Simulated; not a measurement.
# Collinear magnetic orders of CrIr3, part 2 of 2

Aim: find out whether CrIr3 carries moments, and which collinear order costs least.

Plane-wave spin-polarised DFT; first run at PBEsol; each input names its own settings.

So far, largest site moment (μB): step 2 (run 1 (ferro +)) 1.64; step 3 (run 2 (antiferro q=(1/2,1/2,1/2) +−)) 1.50.

## (4) Order 3, typed as antiferro q=(0,0,1/2) +−

Level of this step: PBEsol; plane-wave spin-polarised DFT, collinear, PAW, self-consistent single point; PAW set soft_1.

A self-consistent run from these starting moments shows which magnetic state they lead to.

This order needs a doubled cell of 8 atoms.

This run holds the same structure in another cell (a 7.628 → 3.814 Å, b 5.394 → 3.814 Å, c 5.394 → 7.628 Å, α 60.0 → 90.0°, β 45.0 → 90.0°, γ 45.0 → 90.0°).

The input, input.yaml:

```yaml
crystal:
  lattice:
    - [3.8141374133, 0.0, 0.0]
    - [0.0, 3.8141374133, 0.0]
    - [0.0, 0.0, 7.6282748266]
  atoms:
    - { symbol: Cr, position: [0.0, 0.0, 0.0], spin: 2.5 }
    - { symbol: Cr, position: [0.0, 0.0, 0.5], spin: -2.5 }
    - { symbol: Ir, position: [0.0, 0.5, 0.25] }
    - { symbol: Ir, position: [0.0, 0.5, 0.75] }
    - { symbol: Ir, position: [0.5, 0.5, 0.0] }
    - { symbol: Ir, position: [0.5, 0.5, 0.5] }
    - { symbol: Ir, position: [0.5, 0.0, 0.25] }
    - { symbol: Ir, position: [0.5, 0.0, 0.75] }
magnetization:
  spin_polarized: true
kpoints:
  mp_grid: { grid: [10, 10, 5] }
hamiltonian:
  xc: pbesol
  pseudopotentials: { kind: paw, paw: { folder: soft_1 }, xc_functional: pbe }
scf:
  occupations: { method: fermi_dirac, width: 0.1 }
  lower_state_search: "off"
checkpoint:
  write: ground.run
  compress: false
  write_wavefunctions: false
  write_every: 100000
```

Started as:

```console
dft run input.yaml --threads 4 --pin off --max-ram 8192MiB --backend cpu --events-out ev --progress --plain --runs-dir out
```

Numbers of over 12 decimals in the logs are rounded to 6 here.

The program printed:

```text
[...]
Crystal: 8 atoms, lattice volume = 110.973 Å³
Basis set: ecut = 420 eV, 2153 PW (Γ)
Bands: 81, of which v1, the nominal top of the filled ones, is band 65 counted from 1 (64 counted from 0)
Symmetry: 16 space group operations
[...]
k-points: 63 of 500
[...]
Starting moments: Σ|m| = 5 μB on 2 of 8 sites
[...]
Free energy (F): -77502.621312 eV
[...]
Internal energy: -77502.378686 eV  (E = F + TS)
E sigma→0 (E₀):  -77502.499999 eV
Entropy (-TS):   -0.242626 eV (-30.328 meV/atom)
Fermi energy:    23.376431 eV
[...]
[key lines of the parts left out:]
SCF converged after 19 iterations
Magnetization: 0.0000 μB (65.0000 up, 65.0000 down)
```

Wall time 14 s (4 threads of Intel Xeon Platinum 8488C (Sapphire Rapids), shared host); peak memory 1 GiB.

Site moment by atom:

```csv
atom,site moment (μB)
Cr1,1.22
Cr2,-1.22
Ir3,0.00
Ir4,0.00
Ir5,-0.03
Ir6,0.03
Ir7,0.00
Ir8,0.00
```

The run ends antiferromagnetic, with moments up to 1.22 μB, 22.4 meV an atom above the first run in free energy.

## (5) Run 4 (antiferro q=(0,1/2,1/2) +−)

The density is converged from the given moments; the state reached depends on that start.

The cell is doubled to 8 atoms to hold this order.

This run holds the same structure in another cell (b 3.814 → 7.628 Å, c 7.628 → 5.394 Å, α 90.0 → 45.0°).

input.yaml, the sections that differ from step 4:

```yaml
crystal:
  lattice:
    - [3.8141374133, 0.0, 0.0]
    - [0.0, 7.6282748266, 0.0]
    - [0.0, 3.8141374133, 3.8141374133]
  atoms:
    - { symbol: Cr, position: [0.0, 0.0, 0.0], spin: 2.5 }
    - { symbol: Cr, position: [0.0, 0.5, 0.0], spin: -2.5 }
    - { symbol: Ir, position: [0.0, 0.0, 0.5] }
    - { symbol: Ir, position: [0.0, 0.5, 0.5] }
    - { symbol: Ir, position: [0.5, 0.25, 0.0] }
    - { symbol: Ir, position: [0.5, 0.75, 0.0] }
    - { symbol: Ir, position: [0.5, 0.75, 0.5] }
    - { symbol: Ir, position: [0.5, 0.25, 0.5] }
kpoints:
  mp_grid: { grid: [10, 5, 10] }
# magnetization, hamiltonian, scf, checkpoint: as in step 4
```

The program printed:

```text
[...]
Crystal: 8 atoms, lattice volume = 110.973 Å³
Basis set: ecut = 420 eV, 2137 PW (Γ)
Bands: 81, of which v1, the nominal top of the filled ones, is band 65 counted from 1 (64 counted from 0)
Symmetry: 16 space group operations
[...]
k-points: 72 of 500
[...]
Starting moments: Σ|m| = 5 μB on 2 of 8 sites
[...]
Free energy (F): -77502.555191 eV
[...]
Internal energy: -77502.283207 eV  (E = F + TS)
E sigma→0 (E₀):  -77502.419199 eV
Entropy (-TS):   -0.271984 eV (-33.998 meV/atom)
Fermi energy:    23.377432 eV
[...]
[key lines of the parts left out:]
SCF converged after 18 iterations
Magnetization: 0.0000 μB (65.0000 up, 65.0000 down)
```

The job ended after 14 s (4 threads; peak memory 1.1 GiB; 54 s of CPU time).

The run ends antiferromagnetic, with moments up to 0.986 μB, 30.7 meV an atom above the first run in free energy.

## (6) The states side by side

Lowest of the starts tried; no proof of the ground state. Ranking, by row:

```csv
typed order,final state,order kept,energy over the lowest (meV an atom),energy (meV a magnetic atom),largest moment (μB),net moment (μB a cell),atoms
ferro +,ferromagnetic,yes,0,0,1.635,1.171,4
"antiferro q=(1/2,1/2,1/2) +-",antiferromagnetic,yes,18.65,74.62,1.5,0,8
"antiferro q=(0,0,1/2) +-",antiferromagnetic,yes,22.43,89.72,1.219,0,8
"antiferro q=(0,1/2,1/2) +-",antiferromagnetic,yes,30.7,122.8,0.986,0,8
```

## (7) Do the couplings give these energies?

Couplings from a run on the lowest state (constrained moments), the nearest shells, then any above a tenth of the largest J:

```
 pair  distance (Å)  mean J (meV)  range within the shell (meV)
Cr–Cr          3.81          6.53                             0
Cr–Cr          5.39          5.63                             0
Cr–Cr          6.61         -1.21                             0
Cr–Cr          7.63         0.656                             0
Cr–Cr          8.53         0.228                             0
Cr–Cr          9.34       -0.0899                             0
```

With E = −Σ J e·e over ordered pairs, summed pair by pair out to 10.79 Å, the orders cost (meV a magnetic atom):

```csv
typed order,self-consistent,from the couplings
ferro +,0.0,0.0
"antiferro q=(1/2,1/2,1/2) +-",74.6,70.0
"antiferro q=(0,0,1/2) +-",89.7,97.6
"antiferro q=(0,1/2,1/2) +-",122.8,146.8
```

## (8) Outcome

| Item | Value |
| --- | --- |
| lowest state found | ferromagnetic (typed ferro +) |
| largest site moment in that state | 1.64 μB |
| net moment a cell in that state | 1.17 μB |
| next state | antiferromagnetic, 74.6 meV a magnetic atom higher |

Of the runs that finished, the ferromagnetic state from the start «ferro +» lies lowest, with moments up to 1.64 μB, 75 meV a magnetic atom below the next, an antiferromagnetic state. The couplings rank the orders as the self-consistent runs do; the largest miss is 24.0 meV, on an order at 123 meV.

To bear in mind: Only free energies at a smearing of 0.1 eV are compared; with states at the Fermi level the differences shift at zero width. Only 4 distinct collinear end states were compared; further patterns, canted and longer-period orders are not in the ranking. The cell is a computed entry of a database, at its computed volume; whether it is the phase that this substance takes at low temperature was not checked, so the results belong to this structure alone. The program's own search for lower states was off in the run that this rests on.

[Logs and program files are shortened in this print: banners, set-up blocks, solver, clock and traceback lines can be left out without a mark of their own.]

[Logs are printed without paths, hosts, clocks, repeated set-up lines and the standing remarks that a program may print on its own settings, such as how far it seeks lower states.]

[Hosts, paths, dates, database ids (printed as entryN), source tags and the programs' standing remarks are cut or masked in the printed files.]

[Where a cell is said to come from a database of computed structures, the database is the Materials Project.]
